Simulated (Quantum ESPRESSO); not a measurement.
# Core-hole calculation of the In K edge in In (I4/mmm), part 2 of 4

What does one-electron theory with a core hole give for the In K edge of In (I4/mmm)?

Quantum ESPRESSO 7.5; X-ray absorption near-edge structure, plane-wave PAW LDA, one-electron final states by a Lanczos continued fraction.

So far. Step 2 (Ground state of the crystal): The mesh shows no gap, so the system is treated as a metal and the core electron is put at the Fermi level (neutral cell). Step 3 (Spectrum without a core hole, In atom 1): Main maxima below 30 eV (height): 6.8 eV (1.13) and 23.4 eV (1.21). A K edge sees empty p states on the absorber.

## Step 6: Supercell with XCH, In atom 1

Level of this step: plane-wave PAW DFT, LDA, scalar-relativistic, self-consistent field (Quantum ESPRESSO).

The holes are 5.7 Å apart. The excited electron is kept in the cell, where it fills the lowest empty states and screens the hole.

Input file scf.in:

```
&control
   calculation='scf', prefix='x', pseudo_dir='../pp', outdir='tmp', tprnfor=.true.
/
&system
   ibrav=0, nat=6, ntyp=2, nbnd=49
   ecutwfc=41, ecutrho=240
   occupations='smearing', smearing='mv', degauss=0.015
/
&electrons
   conv_thr=6.0e-08, electron_maxstep=120
   mixing_beta=0.5
/
ATOMIC_SPECIES
In0 1.0 In.lda-dn-kjpaw-1sch.UPF
In 1.0 In.lda-dn-kjpaw.UPF
CELL_PARAMETERS angstrom
  -4.87641000 1.62547000 2.47370000
  -4.87641000 -1.62547000 -2.47370000
  0.00000000 -3.25094000 4.94740000
ATOMIC_POSITIONS crystal
In0  0.00000000 0.00000000 0.00000000
In   0.16666667 0.16666667 0.50000000
In   0.33333333 0.33333333 0.00000000
In   0.50000000 0.50000000 0.50000000
In   0.66666667 0.66666667 0.00000000
In   0.83333333 0.83333333 0.50000000
K_POINTS automatic
5 5 5 0 0 0
```

Run with:

```sh
$ OMP_NUM_THREADS=1 mpirun --oversubscribe --bind-to none -np 4 pw.x -nk 4 -in scf.in > scf.out
```

Log:

```text
     [... banner and references ...]
[banner, memory and clock lines left out]
using ibrav=0 with symmetry is DISCOURAGED, use correct ibrav instead

     G-vector sticks info

     bravais-lattice index     =            0
     lattice parameter (alat)  =      10.7798  a.u.
     unit-cell volume          =    1058.5534 (a.u.)^3
     number of atoms/cell      =            6
     number of atomic types    =            2
     number of electrons       =        79.00
     number of Kohn-Sham states=           49
     kinetic-energy cutoff     =      41.0000  Ry
     charge density cutoff     =     240.0000  Ry
     scf convergence threshold =      6.0E-08
     mixing beta               =       0.5000
     number of iterations used =            8  plain     mixing
     Exchange-correlation= SLA  PZ   NOGX NOGC
                           (   1   1   0   0   0   0   0)

     celldm(1)=  10.779843  celldm(2)=   0.000000  celldm(3)=   0.000000
     celldm(4)=   0.000000  celldm(5)=   0.000000  celldm(6)=   0.000000

     crystal axes: (cart. coord. in units of alat)
               a(1) = (  -0.854844   0.284948   0.433644 )
               a(2) = (  -0.854844  -0.284948  -0.433644 )
               a(3) = (   0.000000  -0.569896   0.867288 )

     reciprocal axes: (cart. coord. in units 2 pi/alat)
               b(1) = ( -0.584902  0.877354  0.576510 )
               b(2) = ( -0.584902 -0.877354 -0.576510 )
               b(3) = ( -0.000000 -0.877354  0.576510 )

     PseudoPot. #1 for In:     Pseudo is Projector augmented-wave + core cor, Zval = 14.0

     PseudoPot. #2 for In:     Pseudo is Projector augmented-wave + core cor, Zval = 13.0

[...]
k =-0.4679-0.1755 0.1153 (  4706 PWs)   bands (ev):

[...]
k =-0.4679-0.3509 0.2306 (  4695 PWs)   bands (ev):

[...]
k = 0.0000 0.3509 0.6918 (  4690 PWs)   bands (ev):

[...]
k = 0.0000 1.0528 0.2306 (  4701 PWs)   bands (ev):

[...]
15.4312

          k =-0.0000 0.8774 0.3459 (  4705 PWs)   bands (ev):

[...]
4.3539   4.9372   6.2069   6.6188   7.7468   8.9434   9.5382   9.9822
    11.3572  11.5131  12.0580  12.1071  14.0703  14.3218  14.8482  14.9281
    15.3336

     the Fermi energy is    10.2588 ev

!    total energy              =   -2393.24719081 Ry
     total all-electron energy =    -68458.922034 Ry
     estimated scf accuracy    <       0.00000001 Ry
     smearing contrib. (-TS)   =       0.00006018 Ry
     internal energy E=F+TS    =   -2393.24725099 Ry

     The total energy is F=E-TS. E is the sum of the following terms:
     one-electron contribution =    -219.82352606 Ry
     hartree contribution      =     183.38106758 Ry
     xc contribution           =    -275.22452927 Ry
     ewald contribution        =    -535.78976109 Ry
     one-center paw contrib.   =   -1545.79050215 Ry

     convergence has been achieved in   8 iterations

     Forces acting on atoms (cartesian axes, Ry/au):

     atom    1 type  1   force =    -0.00000000    0.00000000    0.00000000
     atom    2 type  2   force =    -0.00074226   -0.00000000   -0.00000000
     atom    3 type  2   force =    -0.00206117    0.00000000   -0.00000000
     atom    4 type  2   force =    -0.00000000    0.00000000    0.00000000
     atom    5 type  2   force =     0.00206117   -0.00000000    0.00000000
     atom    6 type  2   force =     0.00074226   -0.00000000    0.00000000

     Total force =     0.003098     Total SCF correction =     0.000046

     XML data file, charge density, pseudopotentials, collected wavefunctions
```

Run time: 38 s. Hardware: 4 MPI ranks of Intel Xeon Platinum 8488C (Sapphire Rapids), shared host; peak memory 0.17 GiB; 2.5 min of CPU time.

Energy with the hole: -931431.085 eV, cores included.

## Step 7: Spectrum with XCH, In atom 1

The Lanczos recursion gives the spectrum without computing empty bands; each polarisation needs a run of its own on the full k mesh. xe0 is set between filled and empty states, and states below it are cut, here at the Fermi level, which holds the excited electron. The file of filecore holds the core orbital, taken from the hole-free data set.

Input file xspectra.in:

```
&input_xspectra
   calculation='xanes_dipole', edge='K'
   prefix='x', outdir='tmp', xiabs=1, xe0=10.2588
   xonly_plot=.false., x_save_file='xanes.sav'
   xniter=3000, xcheck_conv=20, xerror=0.005
   xcoordcrys=.false., xepsilon(1)=1, xepsilon(2)=0, xepsilon(3)=0
/
&plot
   xnepoint=501, xemin=-10, xemax=70, terminator=.true., cut_occ_states=.true.
   xgamma=0.4
/
&pseudos
   filecore='../In.wfc'
/
&cut_occ
   cut_desmooth=0.1, cut_stepl=0.05, cut_stepu=0.05, cut_ierror=1e-5
/
5 5 5 0 0 0
```

xspectra_1.in, as its differences from xspectra.in of step 7:

```diff
@@ -5,3 +5,3 @@
    xniter=3000, xcheck_conv=20, xerror=0.005
-   xcoordcrys=.false., xepsilon(1)=1, xepsilon(2)=0, xepsilon(3)=0
+   xcoordcrys=.false., xepsilon(1)=0, xepsilon(2)=1, xepsilon(3)=0
 /
```

xspectra_2.in, as its differences from xspectra_1.in of step 7:

```diff
@@ -5,3 +5,3 @@
    xniter=3000, xcheck_conv=20, xerror=0.005
-   xcoordcrys=.false., xepsilon(1)=0, xepsilon(2)=1, xepsilon(3)=0
+   xcoordcrys=.false., xepsilon(1)=0, xepsilon(2)=0, xepsilon(3)=1
 /
```

Run with:

```sh
$ OMP_NUM_THREADS=1 mpirun --oversubscribe --bind-to none -np 4 xspectra.x -nk 4 -in xspectra.in > xspectra.out
```

Log:

```text
     [... banner and references ...]
Reading input_file

     calculation: xanes_dipole

     xepsilon  [cartesian coordinates]:   1.000000   0.000000   0.000000

     xonly_plot: FALSE
        => complete calculation: Lanczos + spectrum plot

     filecore (core-wavefunction file): ../In.wfc

     main plot parameters:
        cut_occ_states: TRUE
        gamma_mode:  constant
        -> using xgamma [eV]:  0.40
        xemin [eV]: -10.00
        xemax [eV]:  70.00
        xnepoint:  501
        xe0 [eV]:  10.258800 (energy zero read in input file)

     WARNING: variable ef_r is obsolete

                      Reading SCF save directory: x.save

     tmp/x.save/

     Exchange-correlation= PZ
                           (   1   1   0   0   0   0   0)

     G-vector sticks info

                           Getting the Fermi energy

     From SCF save directory:
        ehomo [eV]:   10.6171 (highest occupied level)
        elumo [eV]:   10.6423 (lowest occupied level)
        ef    [eV]:   10.6171

     -> ef (in eV) will be written in x_save_file

                           Energy zero of the spectrum

     -> ef will NOT be used as energy zero of the spectrum
       (because xe0 read in input file)

     G-vector sticks info

     bravais-lattice index     =            0
     lattice parameter (alat)  =      10.7798  a.u.
     unit-cell volume          =    1058.5534 (a.u.)^3
     number of atoms/cell      =            6
     number of atomic types    =            2
     number of electrons       =        79.00
     number of Kohn-Sham states=           49
     kinetic-energy cutoff     =      41.0000  Ry
     charge density cutoff     =     240.0000  Ry
     Exchange-correlation= PZ
                           (   1   1   0   0   0   0   0)

     celldm(1)=  10.779843  celldm(2)=   0.000000  celldm(3)=   0.000000
     celldm(4)=   0.000000  celldm(5)=   0.000000  celldm(6)=   0.000000

     crystal axes: (cart. coord. in units of alat)
               a(1) = (  -0.854844   0.284948   0.433644 )
               a(2) = (  -0.854844  -0.284948  -0.433644 )
               a(3) = (   0.000000  -0.569896   0.867288 )

     reciprocal axes: (cart. coord. in units 2 pi/alat)
               b(1) = ( -0.584902  0.877354  0.576510 )
               b(2) = ( -0.584902 -0.877354 -0.576510 )
               b(3) = ( -0.000000 -0.877354  0.576510 )

     PseudoPot. #1 for In:     Pseudo is Projector augmented-wave + core cor, Zval = 14.0

     PseudoPot. #2 for In:     Pseudo is Projector augmented-wave + core cor, Zval = 13.0

     atomic species   valence    mass     pseudopotential
     In0              14.00     1.00000     In( 1.00)
     In               13.00     1.00000     In( 1.00)

      4 Sym. Ops., with inversion, found

   Cartesian axes

     site n.     atom                  positions (alat units)
         1        In0    tau(   1) = (   0.0000000   0.0000000   0.0000000  )
         2        In     tau(   2) = (  -0.2849479  -0.2849479   0.4336441  )
         3        In     tau(   3) = (  -0.5698957  -0.0000000   0.0000000  )
         4        In     tau(   4) = (  -0.8548436  -0.2849479   0.4336441  )
         5        In     tau(   5) = (  -1.1397914  -0.0000000   0.0000000  )
         6        In     tau(   6) = (  -1.4247393  -0.2849479   0.4336441  )

     number of k points=   125  Marzari-Vanderbilt smearing, width (Ry)=  0.0150

     Number of k-points >= 100: set verbosity='high' to print them.

     Dense  grid:    66489 G-vectors     FFT dimensions: (  54,  54,  60)

     Smooth grid:    37463 G-vectors     FFT dimensions: (  45,  45,  45)

     The potential is recalculated from file :
     tmp/x.save/charge-density

     Starting wfcs are   54 atomic wfcs
     Checking if some PAW data can be deallocated...

               Reading core wavefunction file for the absorbing atom

     ../In.wfc successfully read

                              Attributing the PAW radii
                     for the absorbing atom [units: Bohr radius]

        PAW proj 1: r_paw(l= 0)= 3.00  (1.5*r_cut)
        PAW proj 2: r_paw(l= 0)= 3.00  (1.5*r_cut)
        PAW proj 3: r_paw(l= 1)= 3.75  (1.5*r_cut)
        PAW proj 4: r_paw(l= 1)= 3.75  (1.5*r_cut)
        PAW proj 5: r_paw(l= 2)= 2.55  (1.5*r_cut)
        PAW proj 6: r_paw(l= 2)= 2.55  (1.5*r_cut)

        NB: The calculation will not necessary use all these r_paw values.
            - For a edge in the electric-dipole approximation,
              only the r_paw(l=1) values are used.
            - For a K edge in the electric-quadrupole approximation,
              only the r_paw(l=2) values are used.

            - For a L2 or L3 edge in the electric-quadrupole approximation,

              all projectors (s, p and d) are used.

                          Starting XANES calculation
                     in the electric dipole approximation

     Method of calculation based on the Lanczos recursion algorithm
        - STEP 1: Construction of a kpoint-dependent Lanczos basis,
          in which the Hamiltonian is tridiagonal (each 'iter'
          corresponds to the calculation of one more Lanczos vector)
        - STEP 2: Calculation of the cross-section as a continued fraction
          averaged over the k-points.

     ... Begin STEP 1 ...

        Radial transition matrix element(s) used in the calculation of the
        initial vector of the Lanczos basis (|tilde{phi}_abs> normalized)
        | For PAW proj. (l=1) #1: radial matrix element =   0.001086855
        | For PAW proj. (l=1) #2: radial matrix element =   0.001539372

NB: the    32 k-point are not all listed below because npool=  4
        |-------------------------------------------------------------
        ! k-point #     1:  (-0.0000,  0.0000,  0.0000),  0.0160,   1
        |-------------------------------------------------------------
 okvan= T
        |   Norm of the initial Lanczos vector: 0.18409553E-02
        |   Estimated error at iter     20:   1.01224330
        |   Estimated error at iter     40:   0.52539613
        |   Estimated error at iter     60:   0.40022325
        |   Estimated error at iter     80:   0.18048175
        |   Estimated error at iter    100:   0.32067375
[...]
!   => CONVERGED at iter    280 with error=  0.00433644
        |-------------------------------------------------------------
        ! k-point #     2:  (-0.0000, -0.1755,  0.1153),  0.0160,   1
        |-------------------------------------------------------------
 okvan= T
        |   Norm of the initial Lanczos vector: 0.18409554E-02
[...]
!   => CONVERGED at iter    440 with error=  0.00384259
        |-------------------------------------------------------------
     [... 29 further k-points ...]
        ! k-point #    32:  (-0.2340, -0.1755,  0.1153),  0.0160,   1
        |-------------------------------------------------------------
 okvan= T
        |   Norm of the initial Lanczos vector: 0.18409555E-02
[...]
|   Estimated error at iter    460:   0.01038267
        |   Estimated error at iter    480:   0.00969767
        |   Estimated error at iter    500:   0.00856857
        !   => CONVERGED at iter    520 with error=  0.00425002

     Results of STEP 1 successfully written in x_save_file
     x_save_file name:
     ->  xanes.sav
     x_save_file version:  2

     ... End STEP 1 ...

     ... Begin STEP 2 ...

     The spectrum is calculated using the following parameters:
        xe0 [eV]:   10.2588
        the occupied states are elimintate from the spectrum
        xemin [eV]: -10.00
        xemax [eV]:  70.00
        xnepoint:  501
        constant broadening parameter [eV]:    0.400
        Core level energy [eV]: -0.2794E+05
         (from electron binding energy of neutral atoms in X-ray data booklet)

     Cross-section successfully written in xanes.dat

     ... End STEP 2 ...

                                END JOB XSpectra
```

Wall time 3.2 min (4 MPI ranks); peak memory 0.12 GiB.

The In K spectrum, In atom 1, excited-electron core hole (neutral cell) (energy from the energy zero of the input (xe0, at the border of filled and empty states); intensity scaled to a mean of 1 over the first 20 eV; folded afterwards to Lorentzian half width 3.96 eV; the points at xe0, where the cut of filled states can leave a spike, are interpolated; polarised curves are means over the symmetry-equivalent atoms):

```tsv
E (eV)	isotropic	ε ⊥ c	ε ∥ c
-2.0	0.54	0.54	0.56
-1.0	0.67	0.66	0.69
0.0	0.81	0.80	0.83
1.0	0.94	0.93	0.97
2.0	1.06	1.04	1.09
3.0	1.14	1.12	1.16
4.0	1.18	1.17	1.19
5.0	1.18	1.18	1.19
6.0	1.16	1.17	1.16
7.0	1.13	1.13	1.11
8.0	1.08	1.09	1.05
9.0	1.03	1.04	1.00
10.0	0.98	0.99	0.95
11.0	0.93	0.94	0.91
12.0	0.90	0.90	0.89
13.0	0.88	0.88	0.88
14.0	0.87	0.87	0.89
15.0	0.88	0.87	0.91
16.0	0.90	0.88	0.93
17.0	0.92	0.91	0.95
18.0	0.95	0.94	0.98
19.0	0.98	0.97	1.01
20.0	1.01	1.00	1.03
21.0	1.03	1.02	1.04
22.0	1.03	1.03	1.03
23.0	1.02	1.03	1.00
24.0	1.00	1.01	0.96
25.0	0.97	0.99	0.93
26.0	0.94	0.95	0.91
27.0	0.91	0.92	0.89
28.0	0.89	0.89	0.89
29.0	0.88	0.88	0.89
30.0	0.87	0.87	0.89
31.0	0.88	0.87	0.88
32.0	0.88	0.88	0.87
```

Main maxima below 30 eV (height): 4.7 eV (1.19) and 21.8 eV (1.03). 

## Step 8: Spectrum with XCH, other settings, In atom 1

This attempt departs from the first core-hole run: k mesh from sound to 1×1×1.

Edit xspectra.in of step 7 so:

```diff
@@ -17,2 +17,2 @@
 /
-5 5 5 0 0 0
+1 1 1 0 0 0
```

Run with:

```sh
$ OMP_NUM_THREADS=1 mpirun --oversubscribe --bind-to none -np 4 xspectra.x -in xspectra.in > xspectra.out
```

Log:

```text
     [... banner and references ...]
Reading input_file

     calculation: xanes_dipole

     xepsilon  [cartesian coordinates]:   1.000000   0.000000   0.000000

     xonly_plot: FALSE
        => complete calculation: Lanczos + spectrum plot

     filecore (core-wavefunction file): ../In.wfc

     main plot parameters:
        cut_occ_states: TRUE
        gamma_mode:  constant
        -> using xgamma [eV]:  0.40
        xemin [eV]: -10.00
        xemax [eV]:  70.00
        xnepoint:  501
        xe0 [eV]:  10.258800 (energy zero read in input file)

[...]
x_save_file name:
     ->  xanes.sav
     x_save_file version:  2

     ... End STEP 1 ...

     ... Begin STEP 2 ...

     The spectrum is calculated using the following parameters:
        xe0 [eV]:   10.2588
        the occupied states are elimintate from the spectrum
        xemin [eV]: -10.00
        xemax [eV]:  70.00
        xnepoint:  501
        constant broadening parameter [eV]:    0.400
        Core level energy [eV]: -0.2794E+05
         (from electron binding energy of neutral atoms in X-ray data booklet)

     Cross-section successfully written in xanes.dat

     ... End STEP 2 ...

                                END JOB XSpectra
```

The job ended after 7.3 s (4 MPI ranks; peak memory 0.1 GiB).

The run finished. A setting was moved off its sound value on purpose, so it serves as a test and not as the result.

The fault put into the input: the spectrum is summed over the zone centre alone.

The scaled spectrum changes by 17 % r.m.s. Another feature, at 8.6 eV (1.25), becomes the highest below 24 eV; the one at 4.7 eV is gone.

```tsv
E (eV)	first run	this run
-2.0	0.54	0.36
-0.5	0.74	0.48
1.0	0.94	0.64
2.5	1.10	0.81
4.0	1.18	0.96
5.5	1.18	1.10
7.0	1.13	1.21
8.5	1.05	1.25
10.0	0.98	1.20
11.5	0.91	1.06
13.0	0.88	0.95
14.5	0.88	0.93
16.0	0.90	0.96
17.5	0.94	1.01
19.0	0.98	1.02
20.5	1.02	0.99
22.0	1.03	0.95
23.5	1.01	0.89
25.0	0.97	0.81
26.5	0.92	0.75
28.0	0.89	0.73
29.5	0.88	0.76
31.0	0.88	0.82
```

## Step 9: The atom with a core hole

The transition-state run needs a data set with half a core electron removed.

Input file In.lda-dn-kjpaw-1shch.ld1.in:

```
&input
   title='In', zed=49., rel=1, iswitch=3, dft='PZ',
   config='1s1.5 2s2 2p6 3s2 3p6 3d10 4s2 4p6 5s2 5p1.5 4d10'
/
&inputp
   file_pseudopw='In.lda-dn-kjpaw-1shch.UPF', author='',
   lpaw=.true.,
   pseudotype=3,
   lloc=-1,
   rcloc=1.9,
   which_augfun='PSQ',
   rmatch_augfun_nc=.true.,
   nlcc=.true.,
   new_core_ps=.true.,
   rcore=1.2,
   tm=.true.,
   zval=13.5,
   lgipaw_reconstruction=.true., use_paw_as_gipaw=.true.
/
6
5S  1  0  2.00  0.00  1.80  2.00  0.0
5S  1  0  0.00  3.00  1.80  2.00  0.0
5P  2  1  1.50  0.00  1.90  2.50  0.0
5P  2  1  0.00  6.00  1.90  2.50  0.0
4D  3  2  10.00  0.00  1.40  1.70  0.0
4D  3  2  0.00  5.00  1.40  1.70  0.0
```

Run with:

```sh
$ ld1.x < In.lda-dn-kjpaw-1shch.ld1.in > In.lda-dn-kjpaw-1shch.ld1.out
```

Log:

```text
     [... banner and references ...]
PAW data will be used for GIPAW calculation
     --------------------------- All-electron run ----------------------------

     In
     scalar relativistic calculation

     atomic number is 49.00
     dft =PZ   lsd =0 sic =0 latt =0  beta=0.20 tr2=1.0E-14
     Exchange-correlation= PZ
                           (   1   1   0   0   0   0   0)
     mesh =1241 r(mesh) = 100.30140 a.u. xmin = -7.00 dx = 0.01250
     1 Ry =  13.60569312 eV, c = 137.03599908

     n l     nl                  e(Ry)          e(Ha)          e(eV)
[...]
3 2     4D   1(10.00)       -1.64291       -1.64291        0.00000

     eps = 6.5E-16  iter =  4

     Etot =  -10728.844768 Ry,   -5364.422384 Ha, -145973.369472 eV
     Etotps =  -394.718210 Ry,    -197.359105 Ha,   -5370.414834 eV

     Ekin =     239.484588 Ry,     119.742294 Ha,    3258.353814 eV
     Encl =    -453.033797 Ry,    -226.516899 Ha,   -6163.838822 eV
     Ehrt =     111.841866 Ry,      55.920933 Ha,    1521.686108 eV
     Ecxc =    -293.010867 Ry,    -146.505433 Ha,   -3986.615934 eV
     (Ecc =     -23.854825 Ry,     -11.927413 Ha,    -324.561430 eV)

     ---------------------- End of pseudopotential test ----------------------
```

Run time: 1 s. Hardware: 1 MPI rank; peak memory 0.12 GiB.

(Continued in part 3 of 4.)

[Banner, clock and machine lines of the logs are left out without a mark of their own.]

[Logs are printed without paths, hosts, clocks, repeated set-up lines and the standing remarks that a program may print on its own settings, such as how far it seeks lower states.]

[Hosts, paths, dates, database ids (printed as entryN), source tags and the programs' standing remarks are cut or masked in the printed files.]

[Lists of maxima count a maximum above −3 eV only where it reaches 4 % of the highest in the window and stands out from its surroundings by 2 % of it (1.5 % where it reaches 55 %); shoulders and weaker maxima are passed over, and of the rest the first, up to two pre-edge ones and the few strongest are named.]
